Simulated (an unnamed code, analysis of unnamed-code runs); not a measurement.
# AlP (F-43m):Fe_Al, thermodynamic levels from a 64-atom cell

Wanted: the transition levels of a substitutional impurity in AlP (F-43m), from a cell of 64 host atoms with 1 Al taken out and 1 Fe put in.

Program: the unnamed code. Level of theory: place-levels on PBE+U runs: charge-transition levels and formation energies with image-charge correction and potential alignment at the atomic sites. Results are calculated unless marked as measured.

In doubt: warnings of the run leave room for a lower electronic state (in some of the runs), so energies may not be the lowest and differences between runs may mislead.

## 1. Starting point

The cell holds 64 atoms: 31 Al, 32 P and 1 Fe. Cell: a = 11.014 Å, b = 11.014 Å, c = 11.014 Å, α = 90.0°, β = 90.0°, γ = 90.0°. It derives from AlP (space group F-43m). Nearest the centre at fractional (0.500, 0.500, 0.500): Fe57 at 0.00 Å, P8 at 2.38 Å, P46 at 2.38 Å, P31 at 2.38 Å, P53 at 2.38 Å, Al58 at 3.89 Å, Al60 at 3.89 Å, Al59 at 3.89 Å.

Known beforehand: the electronic dielectric constant, 8.12, and the static one, 10.38, computed on the host (DFPT, PBE).

The cell's shortest repeat is 11.0 Å.

## 2. Charge states

Levels follow from differences of total energies between charge states, each relaxed by itself.

Each atom starts 0.05 Å or so off its site in a random direction: a symmetric start keeps its symmetry, and would miss off-centre moves and Jahn–Teller distortions. Forces are taken at the zone centre alone. The cell holds 1 electron more than the neutral one, with a uniform background that keeps it neutral on the whole. The moment is locked at 4 μB to get this spin state; other moments, where tried, are runs of their own.

The sampling was tested on the host first: at the k-points planned (1x1x1 Gamma-centred) its energy lies 0.050 eV an atom from the dense-mesh value, so the final energies take a denser sampling.

One of the inputs; charge, spin and start change from state to state.

File qm1_M4.relax_smeared/input.yaml:

```yaml
crystal:
  lattice:
    - [11.01445075, 0.0, 0.0]
    - [0.0, 0.0, -11.01445075]
    - [0.0, 11.01445075, 0.0]
  atoms:
    - { symbol: Al, position: [0.0, 0.0, 0.0] }
    - { symbol: Al, position: [0.0, 0.25, 0.25] }
[... 5 atom lines left out ...]
    - { symbol: P, position: [0.375, 0.375, 0.375] }
[... 3 atom lines left out ...]
    - { symbol: Al, position: [0.25, 0.25, 0.5] }
[... 6 atom lines left out ...]
    - { symbol: Al, position: [0.25, 0.5, 0.25] }
[... 7 atom lines left out ...]
    - { symbol: Al, position: [0.25, 0.5, 0.75] }
    - { symbol: Al, position: [0.25, 0.75, 0.5] }
[... 2 atom lines left out ...]
    - { symbol: P, position: [0.375, 0.625, 0.625] }
[... 2 atom lines left out ...]
    - { symbol: Al, position: [0.5, 0.25, 0.25] }
[... 3 atom lines left out ...]
    - { symbol: P, position: [0.625, 0.375, 0.125] }
[... 1 atom line left out ...]
    - { symbol: P, position: [0.875, 0.375, 0.375] }
[... 1 atom line left out ...]
    - { symbol: Al, position: [0.5, 0.25, 0.75] }
[... 1 atom line left out ...]
    - { symbol: Al, position: [0.75, 0.25, 0.5] }
[... 1 atom line left out ...]
    - { symbol: P, position: [0.625, 0.375, 0.625] }
[... 3 atom lines left out ...]
    - { symbol: Al, position: [0.5, 0.75, 0.25] }
    - { symbol: Al, position: [0.75, 0.5, 0.25] }
[... 1 atom line left out ...]
    - { symbol: P, position: [0.625, 0.625, 0.375] }
[... 3 atom lines left out ...]
    - { symbol: Fe, position: [0.5, 0.5, 0.5], spin: 4.0 }
    - { symbol: Al, position: [0.5, 0.75, 0.75] }
    - { symbol: Al, position: [0.75, 0.5, 0.75] }
    - { symbol: Al, position: [0.75, 0.75, 0.5] }
[... 2 atom lines left out ...]
    - { symbol: P, position: [0.875, 0.625, 0.625] }
    - { symbol: P, position: [0.875, 0.875, 0.875] }
  host:
    repeats: [2, 2, 2]
    atoms:
      - { symbol: Al, position: [0.0, 0.0, 0.0] }
      - { symbol: Al, position: [0.0, 0.5, 0.5] }
      # ... 6 more atoms of the perfect host
total_charge: -1
basis:
  ecutwfc: 420
  xc_grid: 2
hamiltonian:
  xc: pbe
  hubbard: { sites: [{ species: Fe, l: d, u_eff: 4.0 }] }
kpoints:
  mp_grid: { grid: [1, 1, 1] }
magnetization:
  spin_polarized: true
  initial_magnetization: 4
  spin_locking: { lock_magnetization: hard }
scf:
  occupations: { method: fermi_dirac, width: 0.01 }
  max_iter: 60
output:
  forces: true
  charged_corrections:
    epsilon: 8.12
    static_epsilon: 10.38
    defect_position: [0.5, 0.5, 0.5]
relax:
  f_tol: 0.01
  max_steps: 80
  random_displacement: { amplitude: 0.05, seed: 4411 }
checkpoint:
  write: "../qm1_M4.relax_smeared.run"
  compress: false
  write_wavefunctions: true
  write_every: 100000
```

Launch:

```sh
> dft run input.yaml --threads 4 --pin off --max-ram 7536MiB --backend cpu --events-out ev --progress --plain --runs-dir out
```

The relaxed structure is kept and the sampling changed to a 2×2×2 shifted mesh.

The run of this state that the levels use, under PBE+U (4 eV):

File qm1_M4.point/input.yaml:

```yaml
crystal:
  checkpoint: "../qm1_M4.relax_smeared.run"
  host: checkpoint
total_charge: -1
basis:
  ecutwfc: 420
  xc_grid: 2
hamiltonian:
  xc: pbe
  hubbard: { sites: [{ species: Fe, l: d, u_eff: 4.0 }] }
kpoints:
  mp_grid: { grid: [2, 2, 2], shift: [0.5, 0.5, 0.5] }
magnetization:
  spin_polarized: true
  initial_magnetization: 4
  spin_locking: { lock_magnetization: hard }
scf:
  occupations: { method: fermi_dirac, width: 0.01 }
  max_iter: 60
output:
  forces: true
  eigenvalues: true
  charged_corrections:
    epsilon: 8.12
    static_epsilon: 10.38
    defect_position: [0.5, 0.5, 0.5]
  eigenstates: { localisation: true }
  populations: true
  efg: {}
  band_densities: [{ bands: [v1, v1] }, { bands: [c1, c1] }]
  write_density: true
  write_potential: true
  volumetric_format: npy
  elf: true
checkpoint:
  read: "../qm1_M4.relax_smeared.run"
  write: "../qm1_M4.point.run"
  compress: false
  write_wavefunctions: false
  write_every: 100000
```

Relaxations under PBE+U (4 eV) (U: Fe d 4.0 eV) at the zone centre alone; times on 4 threads of Arm Neoverse V1, shared host:

```tsv
charge	moment (μB)	occupations	outcome	steps	largest displacement against the far atoms (Å)	time
0	5	fermi-dirac	converged	5	0.01	2 min
−1	4	fermi-dirac	converged	6	0.03	2.8 min
0	3	fermi-dirac	converged	7	0.05	5.1 min
```

Single points under PBE+U (4 eV) (U: Fe d 4.0 eV) at a 2×2×2 shifted mesh; times on 4 threads of Arm Neoverse V1, shared host:

```tsv
charge	moment (μB)	occupations	outcome	time
0	5	fermi-dirac	converged	3.9 min
−1	4	fermi-dirac	converged	3.2 min
0	3	fermi-dirac	converged	3.7 min
```

Distances (Å) from Fe57 to the nearest atoms after relaxation with PBE+U (4 eV):

```tsv
charge	moment (μB)	1.	2.	3.	4.	5.	6.
−1	4	P 2.42	P 2.42	P 2.42	P 2.42	Al 3.87	Al 3.87
0	5	P 2.39	P 2.39	P 2.39	P 2.39	Al 3.89	Al 3.89
0	3	P 2.41	P 2.41	P 2.41	P 2.41	Al 3.86	Al 3.87
```

## 3. Levels against the band edges, PBE+U

A charged cell interacts with its images and the background, and its potential has another zero than the host's. place-levels removes the first by a point-charge model, screened by the static dielectric constant since the ions have relaxed around the charge, and the second by comparing potentials at atoms far from the defect.

The host is a run of the defect-free crystal in the same cutoffs, grids and k-points, so that basis and sampling errors cancel in part in the differences. Its band edges come from a run of the primitive cell that searches the zone for them.

File levels.point.yaml:

```yaml
host:
  run: host.point.run
  levels_from: { run: edges.point.run }
states: [q0_M5.point.run, qm1_M4.point.run, q0_M3.point.run]
geometry_from:
  q0_M5.point.run: q0_M5.relax_smeared.run
  qm1_M4.point.run: qm1_M4.relax_smeared.run
  q0_M3.point.run: q0_M3.relax_smeared.run
epsilon: 8.12
static_epsilon: 10.38
vertical:
  - { from: qm1_M4.point.run, to: qm1_M4.point_neutral.run }
```

Launch:

```sh
> dft place-levels levels.point.yaml -- --threads 4 --pin off --max-ram 7536MiB
```

Numbers of over 12 decimals in the logs are rounded to 6 here.

The log of the run:

```text
(0/-1) 0.446 eV above the valence edge, 1.186 eV under the conduction edge
vertical -1 to 0: no energy, since no alignment is typed
  the change from vertical[0].from (qm1_M4.point.run) to vertical[0].to (qm1_M4.point_neutral.run): by its potential at epsilon 8.12 it stands at 0.501 0.500 0.500, with an rms radius of about 3.1 Å (1.8 1.8 1.8 Å across the planes of the cell's vectors); [...]
  edges by pbe of host.levels_from (edges.point.run), its mesh sampled to repeats of 35.05 Å (the valence edge +0.144 eV and the conduction edge -0.456 eV from those of the host's own run), gap 1.632 eV; the host is sampled to repeats of 31.15 Å
  the defect's cells are sampled to repeats of 31.15 Å, like sampling
  charge 0: +0.000 eV for its dipole among its images, +0.000 omitted
  charge -1: -45355.7975 eV with its correction of +0.101 eV, at epsilon 10.38, aligned at sites: +0.0779 eV, mean over 35 atomic sites at or beyond 5.51 Å from the defect at [0.5000, 0.5000, 0.5000], with +0.000000 for the charge's moments and without [...]
  charge 0: states[2] (q0_M3.point.run) stands 0.149 eV higher, with a moment of 3.00 μB against 5.00
  states[2] (q0_M3.point.run): levels filled in part (TS 0.006 eV): its energy is of no whole electron's
  of states[2] (q0_M3.point.run): of the run under geometry_from: earlier_solves_read_negative
```

The job ended after 0.35 s (4 threads of Arm Neoverse V1, shared host).

Levels between the charges placed, in eV above the valence top:

```tsv
	gap (eV)	(0/−1)
PBE+U	1.63	0.45
```

Corrections by state:

```tsv
charge	moment (μB)	image terms and alignment (eV)	band filling (eV)	ε used	over the lowest of its charge, as the program ranks them, band filling apart (eV)
0	5.0	0.000	-	-	0.000
−1	4.0	0.101	-	10.38	0.000
0	3.0	0.000	-	-	0.149
```

The charged structures listed were also run neutral, and place-levels reads from each pair, by the potential or the spins, how wide the charge is by which they differ; that can be the carrier of either run.

```tsv
charge	rms radius (Å)	spread where it is widest against the cell (Å)	wide from (Å)	reading
−1	3.1	1.83	1.91	narrow
```

The neutral runs of these pairs need not share the spin of the lowest neutral state, and very wide values only mean spread over the cell.

## 4. The same at the relaxations' own k-points

The relaxations' own energies give the levels at their sampling, for comparison.

File levels.relax_mesh.yaml:

```yaml
host:
  run: host.relax.run
  levels_from: { run: edges.relax.run }
states: [q0_M5.relax_smeared.run, qm1_M4.relax_smeared.run, q0_M3.relax_smeared.run]
```

Launch:

```sh
> dft place-levels levels.relax_mesh.yaml -- --threads 4 --pin off --max-ram 7536MiB
```

The log of the run:

```text
(0/-1) 0.602 eV above the valence edge, 1.030 eV under the conduction edge
  edges by pbe of host.levels_from (edges.relax.run), its mesh sampled to repeats of 35.05 Å (the valence edge -0.040 eV and the conduction edge -0.013 eV from those of the host's own run), gap 1.632 eV; the host is sampled to repeats of 11.01 Å
[... the lines on each state left out ...]
```

It took 0.17 s on 4 threads.

Levels between neighbouring charges, in eV above the valence top:

```tsv
	gap (eV)	(0/−1)
the zone centre alone	1.63	0.60
a 2×2×2 shifted mesh	1.63	0.45
```

Going from the zone centre alone to a 2×2×2 shifted mesh moves the levels that carry no band-filling term by up to 0.16 eV.

## 5. What a wrong or other choice does

A choice is tested by changing it alone.

levels.try0.yaml is levels.point.yaml with these lines changed:

```diff
-epsilon: 8.12
-static_epsilon: 10.38
+epsilon: 10.8
+static_epsilon: 13.81
```

Launch:

```sh
> dft place-levels levels.try0.yaml -- --threads 4 --pin off --max-ram 7536MiB
```

The log of the run:

```text
(0/-1) 0.417 eV above the valence edge, 1.215 eV under the conduction edge
vertical -1 to 0: no energy, since no alignment is typed
[...]
[... the lines on each state left out ...]
```

It took 0.39 s on 4 threads of Arm Neoverse V1, shared host.

The change: dielectric constants a third too high.

Levels in eV above the valence top; the changed ones are not the defect's:

```tsv
	gap (eV)	(0/−1)
changed	1.63	0.42
as set up	1.63	0.45
```

The largest shift is 0.03 eV.

## 6. Outcome

| Item | Value |
| --- | --- |
| gap of the host | 1.63 eV (PBE+U) |
| level (0/minus 1) | 0.45 eV above the valence top |
| lowest of the charges placed, just above the valence top (0.02 eV) | 0 |
| lowest of the charges placed, just below the conduction bottom (0.02 eV) | −1 |

In words: Of the charges placed (−1 and 0), the lowest changes at 0.45 eV (0/−1) above the valence top, in a gap of 1.63 eV. Charges above 0 and below −1 were not placed, so these runs say nothing of levels that involve them. States placed: 0 at 5 μB and 3 μB; −1 at 4 μB. Other spin states or structures, where not listed, weren't placed. Going from the zone centre alone to a 2×2×2 shifted mesh moves the levels that carry no band-filling term by up to 0.16 eV. What this leaves open: the impurity's levels and spin depend on the U chosen (Fe d 4.0 eV).

[Logs are printed without paths, hosts, clocks, repeated set-up lines and the standing remarks that a program may print on its own settings, such as how far it seeks lower states.]

[Hosts, paths, dates, database ids (printed as entryN), source tags and the programs' standing remarks are cut or masked in the printed files.]

[Where a table of states has a column of steps, it counts the stored structures, which are thinned; the runs took as many ionic steps or more.]

[A defect's name tells the site on which it was built; relaxed atoms can leave that site.]

[For some hosts the program warned that the k-mesh of the response run may be too coarse for force constants and the static dielectric constant; such warnings are not shown here.]
